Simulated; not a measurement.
# The substitutional impurity Si_O in Al2O3 (R-3c) at charge −2

How does the lattice of Al2O3 (R-3c) respond to Si_O at charge −2, and which states lie at the filling edge? The model is a cell of 80 host atoms with 1 O taken out and 1 Si put in.

Program: an electronic-structure code. Level of theory: plane-wave PAW DFT, PBEsol; relaxation and single points of a defect supercell at fixed charge in a uniform background. Results are calculated unless marked as measured.

**1. The structure**

The cell holds 80 atoms: 32 Al, 47 O and 1 Si. Its edges and angles: a = 10.278 Å, b = 10.278 Å, c = 10.278 Å, α = 55.3°, β = 55.3°, γ = 55.3°. It derives from Al2O3 (space group R-3c). Nearest the centre at fractional (0.625, 0.278, 0.472): Si49 at 0.00 Å, Al2 at 1.86 Å, Al41 at 1.86 Å, Al53 at 1.97 Å, Al54 at 1.97 Å, O16 at 2.53 Å, O80 at 2.53 Å, O58 at 2.62 Å. The cell carries charge −2.

Coordinates:

```xyz
80
Lattice="4.7733 2.7559 8.6752 -4.7733 2.7559 8.6752 0.0000 -5.5117 8.6752" Properties=species:S:1:pos:R:3 pbc="T T T"
Al    0.0000    0.0000    8.4317
Al    0.0000    0.0000   11.0876
Al    0.0000    0.0000    1.9253
Al    0.0000    0.0000    4.5811
O     0.9268   -1.3779    5.4220
O     1.6567    0.1137    7.5908
O    -1.6567   -0.1137    5.4220
O     0.7299    1.4916    5.4220
O    -0.7299   -1.4916    7.5908
O    -0.9268    1.3779    7.5908
Al    0.0000   -2.7559   12.7694
Al    0.0000   -2.7559   15.4252
Al    0.0000   -2.7559    6.2629
Al    0.0000   -2.7559    8.9188
O     0.9268   -4.1338    9.7597
O     1.6567   -2.6422   11.9285
O    -1.6567   -2.8696    9.7597
O     0.7299   -1.2642    9.7597
O    -0.7299   -4.2475   11.9285
O    -0.9268   -1.3779   11.9285
Al   -2.3867    1.3779   12.7694
Al   -2.3867    1.3779   15.4252
Al   -2.3867    1.3779    6.2629
Al   -2.3867    1.3779    8.9188
O    -1.4598    0.0000    9.7597
O    -0.7299    1.4916   11.9285
O    -4.0434    1.2642    9.7597
O    -1.6567    2.8696    9.7597
O    -3.1166   -0.1137   11.9285
O    -3.3135    2.7559   11.9285
Al   -2.3867   -1.3779   17.1070
Al   -2.3867   -1.3779   19.7628
Al   -2.3867   -1.3779   10.6005
Al   -2.3867   -1.3779   13.2564
O    -1.4598   -2.7559   14.0973
O    -0.7299   -1.2642   16.2661
O    -4.0434   -1.4916   14.0973
O    -1.6567    0.1137   14.0973
O    -3.1166   -2.8696   16.2661
O    -3.3135    0.0000   16.2661
Al    2.3867    1.3779   12.7694
Al    2.3867    1.3779   15.4252
Al    2.3867    1.3779    6.2629
Al    2.3867    1.3779    8.9188
O     3.3135    0.0000    9.7597
O     4.0434    1.4916   11.9285
O     0.7299    1.2642    9.7597
O     3.1166    2.8696    9.7597
Si    1.6567   -0.1137   11.9285
O     1.4598    2.7559   11.9285
Al    2.3867   -1.3779   17.1070
Al    2.3867   -1.3779   19.7628
Al    2.3867   -1.3779   10.6005
Al    2.3867   -1.3779   13.2564
O     3.3135   -2.7559   14.0973
O     4.0434   -1.2642   16.2661
O     0.7299   -1.4916   14.0973
O     3.1166    0.1137   14.0973
O     1.6567   -2.8696   16.2661
O     1.4598    0.0000   16.2661
Al    0.0000    2.7559   17.1070
Al    0.0000    2.7559   19.7628
Al    0.0000    2.7559   10.6005
Al    0.0000    2.7559   13.2564
O     0.9268    1.3779   14.0973
O     1.6567    2.8696   16.2661
O    -1.6567    2.6422   14.0973
O     0.7299    4.2475   14.0973
O    -0.7299    1.2642   16.2661
O    -0.9268    4.1338   16.2661
Al    0.0000    0.0000   21.4446
Al    0.0000    0.0000   24.1004
Al    0.0000    0.0000   14.9382
Al    0.0000    0.0000   17.5940
O     0.9268   -1.3779   18.4349
O     1.6567    0.1137   20.6037
O    -1.6567   -0.1137   18.4349
O     0.7299    1.4916   18.4349
O    -0.7299   -1.4916   20.6037
O    -0.9268    1.3779   20.6037
```

Screening for the image-charge correction: ε∞ = (3.29, 3.29, 3.26), ε0 = (9.66, 9.66, 11.75), from a response run on this crystal (DFPT, PBEsol) at that run's own cell.

The cell's shortest repeat is 9.5 Å.

**2. Geometry, PBEsol**

Each atom starts 0.05 Å or so off its site in a random direction: a symmetric start keeps its symmetry, and would miss off-centre moves and Jahn–Teller distortions. Forces are taken at one point at (¼, ¼, ¼). The cell holds 2 electrons more than the neutral one, with a uniform background that keeps it neutral on the whole.

File qm2.relax/input.yaml:

```yaml
crystal:
  lattice:
    - [2.38665266, 1.37793456, 4.33762254]
    - [-2.38665266, 1.37793456, 4.33762254]
    - [0.0, -2.75586912, 4.33762254]
  atoms:
    - { symbol: Al, position: [0.6479532, 0.6479532, 0.6479532] }
    - { symbol: Al, position: [0.8520468, 0.8520468, 0.8520468] }
    - { symbol: Al, position: [0.1479532, 0.1479532, 0.1479532] }
    - { symbol: Al, position: [0.3520468, 0.3520468, 0.3520468] }
    - { symbol: O, position: [0.44416831, 0.05583169, 0.75] }
    - { symbol: O, position: [0.94416831, 0.25, 0.55583169] }
    - { symbol: O, position: [0.05583169, 0.75, 0.44416831] }
    - { symbol: O, position: [0.75, 0.44416831, 0.05583169] }
    - { symbol: O, position: [0.25, 0.55583169, 0.94416831] }
    - { symbol: O, position: [0.55583169, 0.94416831, 0.25] }
  supercell: [2, 2, 2]
  defects: [{ substitution: { at: 48, symbol: Si } }]
total_charge: -2
basis:
  ecutwfc: 420
  xc_grid: 2
hamiltonian:
  xc: pbesol
  pseudopotentials: { kind: paw, paw: { folder: soft_1 }, xc_functional: pbe }
kpoints:
  mp_grid: { grid: [1, 1, 1], shift: [0.25, 0.25, 0.25] }
scf:
  occupations: { method: fixed }
  max_iter: 80
output:
  forces: true
  charged_corrections: { epsilon: [3.29, 3.29, 3.26], static_epsilon: [9.66, 9.66, 11.75] }
relax:
  f_tol: 0.02
  max_steps: 80
  random_displacement: { amplitude: 0.05, seed: 8097 }
checkpoint:
  write: "../qm2.relax.run"
  compress: false
  write_wavefunctions: true
  write_every: 100000
```

Run with:

```sh
$ dft run input.yaml --threads 4 --pin off --max-ram 7536MiB --backend cpu --events-out ev --progress --plain --runs-dir out
```

Numbers of over 12 decimals in the logs are rounded to 6 here.

Output:

```text
[... repeated set-up lines and file paths are left out, and long positions are rounded to six places ...]
Engine: dft, x86_64-unknown-linux-gnu
Pseudopotentials: kind: paw
Pseudopotential: Al, paw, valence charge 3, recommended cutoff 420 eV (normal), soft_1/Al.paw
Pseudopotential: O, paw, valence charge 6, recommended cutoff 420 eV (normal), soft_1/O.paw
Pseudopotential: Si, paw, valence charge 4, recommended cutoff 420 eV (normal), soft_1/Si.paw
Functional definition: PBEsol
  exchange = pbesol_x
  correlation = pbesol_c
Crystal: 80 atoms, lattice volume = 684.717 Å³
Basis set: ecut = 420 eV, 13355 PW (Γ), exchange–correlation on 144×144×144 points (8 copies of the dense FFT grid, shifted against one another)
Bands: 272, of which v1, the nominal top of the filled ones, is band 192 counted from 1 (191 counted from 0)
Symmetry: 1 space group operations
k-points: 1
Non-local potential: Al, projectors of the file, l = 0: 2, l = 1: 2, l = 2: 1
Non-local potential: O, projectors of the file, l = 0: 2, l = 1: 2, l = 2: 1
Non-local potential: Si, projectors of the file, l = 0: 2, l = 1: 2, l = 2: 1
PAW form: soft (Blöchl's): semilocal exchange-correlation on the pseudo side does not see the compensation charge
PAW frozen core: Al, regenerated for the run's functional, and the local potential with it (the file was generated under x = pbe(κ = 0.804, μ = 0.219515), c = pbe(β = 0.066725))
PAW frozen core: O, regenerated for the run's functional, and the local potential with it (the file was generated under x = pbe(κ = 0.804, μ = 0.219515), c = pbe(β = 0.066725))
PAW frozen core: Si, regenerated for the run's functional, and the local potential with it (the file was generated under x = pbe(κ = 0.804, μ = 0.219515), c = pbe(β = 0.066725))
PAW one-centre angular grid: Al, 110 points (default); XC on 64 Gauss nodes
PAW one-centre angular grid: O, 110 points (default); XC on 64 Gauss nodes
PAW one-centre angular grid: Si, 110 points (default); XC on 64 Gauss nodes
Initial density: superposition of atomic densities (chi_scale 0.1, normalization cell, long waves kept (reshape's long-wave potential 0.43 eV rms))
Initial wavefunctions: pseudopotential atomic-orbital guess
Functional: x = pbesol(κ = 0.804, μ = 0.123457), c = pbesol(β = 0.046)
SCF iter   1: F=—  HF=-43880.963029 eV  |F-HF|=—  |Δ(HF+E_count)|=         —  Δρ=1.06e-1  dr2=1.04e2  ethr=3.10e-3  ⟨swp⟩=6.0  Hψ=855  notcnv=0  defer=75
preconditioner: auto → Resta (q_TF=auto, 2.478 Å⁻¹)  ε∞=3.4  [insulator: Δε(μ)=5.899 eV  Ē_g=17.941 eV  n_scr=174 (ndim 8)  ℏωp=27.8 eV  f_vac=0.000  ε∞_Penn≈3.4]
SCF iter   2: F=—  HF=-43853.008299 eV  |F-HF|=—  |Δ(HF+E_count)|=    2.80e1  Δρ=4.23e-2  dr2=1.62e1  ethr=3.10e-3  ⟨swp⟩=3.0  Hψ=482  notcnv=0  defer=78
SCF iter   3: F=—  HF=-43848.224270 eV  |F-HF|=—  |Δ(HF+E_count)|=    4.78e0  Δρ=1.62e-2  dr2=1.89e0  ethr=3.10e-3  ⟨swp⟩=2.0  Hψ=297  notcnv=0  defer=78
SCF iter   4: F=—  HF=-43847.783310 eV  |F-HF|=—  |Δ(HF+E_count)|=   4.41e-1  Δρ=4.30e-3  dr2=1.09e-1  ethr=4.93e-4  ⟨swp⟩=3.0  Hψ=427  notcnv=0  defer=78
SCF iter   5: F=—  HF=-43847.782265 eV  |F-HF|=—  |Δ(HF+E_count)|=   1.04e-3  Δρ=1.75e-3  dr2=3.74e-2  ethr=2.85e-5  ⟨swp⟩=2.0  Hψ=416  notcnv=0  defer=78
SCF iter   6: F=—  HF=-43847.773419 eV  |F-HF|=—  |Δ(HF+E_count)|=   8.85e-3  Δρ=3.96e-4  dr2=3.00e-3  ethr=9.73e-6  ⟨swp⟩=2.0  Hψ=299  notcnv=0  defer=78
SCF iter   7: F=—  HF=-43847.773559 eV  |F-HF|=—  |Δ(HF+E_count)|=   1.40e-4  Δρ=2.96e-4  dr2=6.59e-4  ethr=7.81e-7  ⟨swp⟩=3.0  Hψ=420  notcnv=0  defer=78
SCF iter   8: F=—  HF=-43847.773459 eV  |F-HF|=—  |Δ(HF+E_count)|=   1.00e-4  Δρ=7.37e-5  dr2=4.76e-5  ethr=1.71e-7  ⟨swp⟩=2.0  Hψ=351  notcnv=0  defer=78
SCF iter   9: F=—  HF=-43847.773455 eV  |F-HF|=—  |Δ(HF+E_count)|=   4.30e-6  Δρ=3.16e-5  dr2=1.09e-5  ethr=2.60e-9  ⟨swp⟩=4.0  Hψ=774  notcnv=0
SCF iter  10: F=-43847.773452 eV  HF=-43847.773452 eV  |F-HF|=1.24e-7  |Δ(HF+E_count)|=   2.18e-6  Δρ=6.80e-6  dr2=2.69e-7  ethr=2.60e-9  ⟨swp⟩=4.0  Hψ=630  notcnv=0
SCF 1 converged in 10 iterations: F = -43847.773452 eV  dr2 = 2.69e-7
  greatest PAW one-centre occupation: 0.863 electrons in one spin orbital (limit 2), on the O atom at site 57 (counted from 0), in its partial waves of l = 0
relax step   1: F+E_penalty+E_count = -43847.77345225 eV  Δ(F+E_penalty+E_count) = +0.000e0 eV  max|allowed force component| = 9.132e0 eV/Å  Δτ_max = 0.0000 Å  (10 SCF iters, dr2 threshold 1.00e-5 eV, accepted)
[... the SCF cycles and remarks between the steps are left out from here to the last step ...]
relax step   2: F+E_penalty+E_count = -43853.71267795 eV  Δ(F+E_penalty+E_count) = -5.939e0 eV  max|allowed force component| = 2.710e0 eV/Å  Δτ_max = 0.1954 Å  (6 SCF iters, dr2 threshold 1.00e-4 eV, accepted)
relax step   3: F+E_penalty+E_count = -43855.51428601 eV  Δ(F+E_penalty+E_count) = -1.802e0 eV  max|allowed force component| = 1.061e0 eV/Å  Δτ_max = 0.2000 Å  (6 SCF iters, dr2 threshold 1.00e-4 eV, accepted)
relax step   4: F+E_penalty+E_count = -43855.88010010 eV  Δ(F+E_penalty+E_count) = -3.658e-1 eV  max|allowed force component| = 1.305e0 eV/Å  Δτ_max = 0.0744 Å  (6 SCF iters, dr2 threshold 9.91e-5 eV, accepted)
relax step   5: F+E_penalty+E_count = -43855.93680999 eV  Δ(F+E_penalty+E_count) = -5.671e-2 eV  max|allowed force component| = 1.101e-1 eV/Å  Δτ_max = 0.0489 Å  (5 SCF iters, dr2 threshold 1.00e-4 eV, accepted)
relax step   6: F+E_penalty+E_count = -43855.93850839 eV  Δ(F+E_penalty+E_count) = -1.698e-3 eV  max|allowed force component| = 9.877e-3 eV/Å  Δτ_max = 0.0121 Å  (5 SCF iters, dr2 threshold 7.57e-7 eV, accepted)
iter 1 solved again at ethr=5.49e-11 eV; its pass at ethr=3.10e-3 eV (dr2=2.11e-7 eV) is discarded
SCF iter   1: F=—  HF=-43855.938513 eV  |F-HF|=—  |Δ(HF+E_count)|=         —  Δρ=6.16e-6  dr2=2.11e-7  ethr=5.49e-11  ⟨swp⟩=1.0  Hψ=618  notcnv=0  defer=73
SCF iter   2: F=-43855.938508 eV  HF=-43855.938508 eV  |F-HF|=2.15e-9  |Δ(HF+E_count)|=   4.26e-6  Δρ=3.06e-6  dr2=5.85e-8  ethr=2.60e-11  ⟨swp⟩=2.0  Hψ=809  notcnv=0
SCF 7 converged in 2 iterations: F = -43855.938508 eV  dr2 = 5.85e-8
relax step   7: F+E_penalty+E_count = -43855.93850845 eV  Δ(F+E_penalty+E_count) = -5.688e-8 eV  max|allowed force component| = 9.892e-3 eV/Å  Δτ_max = 0.0000 Å  (2 SCF iters, accepted)
NSCF: frozen V_eff on 1 k-points
the band table was solved once a step of the walk had ended and its energy, with any forces and stress, was formed, with the checks that follow a solve (1394 applications of the Hamiltonian). They found nothing against the state; [...]
SCF converged after 2 iterations
Free energy (F): -43855.938508 eV
Harris-Foulkes:  -43855.938508 eV  (|F-HF|=2.15e-9)
Internal energy: -43855.938508 eV  (E = F + TS)
E sigma→0 (E₀):  -43855.938508 eV
Fermi energy:    12.088456 eV
--- Per-component energies (eV) ---
  E_band       = 532.754735
  E_kinetic    = 9032.212583
  E_local      = -15714.680854  (includes V_loc(G=0)·N_el)
  E_nonlocal   = 2821.391680
  E_hartree    = 6000.621456
  E_xc         = -4696.374643
  E_vxc        = -5411.072167  (∫ρ·V_xc dr)
  E_paw        = -22531.050620  (= ΣΔE_a)
  E_vpaw       = -2196.377600  (= ΣTr[D̂ρ^β])
  E_aug_tail   = 0.037370  (compensation charges beyond the density's cutoff)
  E_ewald      = -18770.398023
  E_core_change = 2.302543  (= ΣΔE_core)
  E_smearing   = -0.000000  (= −TS)
  E_closure    = 0.000000  (closes the sum)
  E_deformation_potential = -37.562941  (in the stress; not in F)
  Σ components = -43855.938508   (vs F -43855.938508, Δ=0.00e0)
--- Forces (eV/Å), atoms counted from 1 ---
  atom   1  Al    -0.00107519     0.00307704    -0.00269494
  atom   2  Al     0.00989243     0.00529843     0.00754533
  [... 13 atoms left out ...]
  atom  16  O      0.00114170     0.00028813    -0.00383135
  [... 1 atom left out ...]
  atom  18  O      0.00898968     0.00152186     0.00545006
  [... 22 atoms left out ...]
  atom  41  Al    -0.00852810    -0.00709914    -0.00509453
  [... 3 atoms left out ...]
  atom  45  O     -0.00471980    -0.00133186     0.00618119
  [... 3 atoms left out ...]
  atom  49  Si     0.00028081    -0.00100522    -0.00223242
  [... 3 atoms left out ...]
  atom  53  Al     0.00319558    -0.00313721     0.00171127
  atom  54  Al     0.00005358    -0.00488709    -0.00283416
  [... 3 atoms left out ...]
  atom  58  O     -0.00646109    -0.00605932    -0.00725064
  [... 21 atoms left out ...]
  atom  80  O     -0.00135784    -0.00072325     0.00274018
  max |Σ_I F_I| component: 3.08e-5 eV/Å
--- Charged-cell corrections in eV (Makov–Payne, q = -2.000 e, ε = [9.660, 9.660, 11.750]) ---
  F (periodic)     = -43855.938508  (uncorrected; the corrections below are reported, never added to it)
  E_corr1          = +0.915199  (monopole, q²α_M/2ε̄L, of the cell on which ε is isotropic)
  F Makov-Payne    = -43855.023310  (F + E_corr1; no measured alignment; for a localised charge, not one spread in a band: unchecked)
  no potential alignment in this run, which stands beside a crystal: run the host's input off dft write-host-input, and read the two finished runs by dft place-levels (neither reads a slab, a wire or a sheet, whose cell leaves a vacuum)
--- Band table (eV) ---
  k-point 0: bands = ["-11.6053", "-11.1023", "-10.7361", "-10.7096", [... 264 left out ...] "20.5673", "20.6007", "20.6558", "20.6919"]
--- Relaxed structure (7 steps of the walk, 7 accepted, 0 SCFs on fresh bases) ---
  F+E_penalty+E_count = -43855.93850845 eV   max|allowed force component| = 9.892e-3 eV/Å
  atoms:
    - { symbol: Al, position: [0.324621, 0.320168, 0.327080] }
    - { symbol: Al, position: [0.391346, 0.465455, 0.421748] }
    [... 13 atoms left out ...]
    - { symbol: O, position: [0.459961, 0.115167, 0.795499] }
    [... 1 atom left out ...]
    - { symbol: O, position: [0.358403, 0.214890, 0.532536] }
    [... 22 atoms left out ...]
    - { symbol: Al, position: [0.859912, 0.327587, 0.283158] }
    [... 3 atoms left out ...]
    - { symbol: O, position: [0.725244, 0.011550, 0.376257] }
    [... 3 atoms left out ...]
    - { symbol: Si, position: [0.625529, 0.296164, 0.453978] }
    [... 3 atoms left out ...]
    - { symbol: Al, position: [0.556581, 0.074113, 0.581329] }
    - { symbol: Al, position: [0.694798, 0.167989, 0.675712] }
    [... 3 atoms left out ...]
    - { symbol: O, position: [0.892721, 0.216741, 0.535010] }
    [... 21 atoms left out ...]
    - { symbol: O, position: [0.791093, 0.953962, 0.634355] }
```

It took 24 s on 4 threads of Intel Xeon Gold 6455B (Sapphire Rapids), shared host; peak memory 1.5 GiB.

Relaxation path:

```
step  energy less that of the first step (eV)  largest force component (eV/Å)
   1                                   0.0000                          9.1315
   2                                  -5.9392                          2.7104
   3                                  -7.7408                          1.0607
   4                                  -8.1066                          1.3050
   5                                  -8.1634                          0.1101
   6                                  -8.1651                          0.0099
   7                                  -8.1651                          0.0099
```

The atoms that moved most (Å, from the sites as typed, ahead of the random displacement, the mean shift of all atoms taken out):

| atom | dx | dy | dz | length |
| --- | --- | --- | --- | --- |
| Al41 | 0.151 | 0.331 | -0.011 | 0.364 |
| Al2 | -0.357 | 0.034 | 0.004 | 0.359 |
| O65 | -0.022 | 0.145 | 0.155 | 0.214 |
| O47 | -0.114 | 0.089 | -0.153 | 0.210 |
| O50 | -0.034 | 0.201 | 0.040 | 0.207 |
| O26 | -0.155 | 0.129 | -0.042 | 0.206 |
| O58 | 0.107 | -0.008 | 0.169 | 0.200 |
| O18 | -0.048 | -0.094 | -0.166 | 0.197 |

The largest force component ends at 0.0099 eV/Å, within the tolerance of 0.02 eV/Å. The energy fell by 8.17 eV, counted from the randomly displaced start.

Neighbours of Si49 at the end:

```
atom  distance (Å)
 Al2         2.102
Al41         2.102
Al54         2.191
Al53         2.193
 O65         2.834
 O16         2.839
 O47         2.839
 O80         2.841
 O58         2.860
 O18         2.865
```

[end of part 1 of 2]

[Logs are printed without paths, hosts, clocks, repeated set-up lines and the standing remarks that a program may print on its own settings, such as how far it seeks lower states.]

[Hosts, paths, dates, database ids (printed as entryN), source tags and the programs' standing remarks are cut or masked in the printed files.]

[A defect's name tells the site on which it was built; relaxed atoms can leave that site.]

[For some hosts the program warned that the k-mesh of the response run may be too coarse for force constants and the static dielectric constant; such warnings are not shown here.]
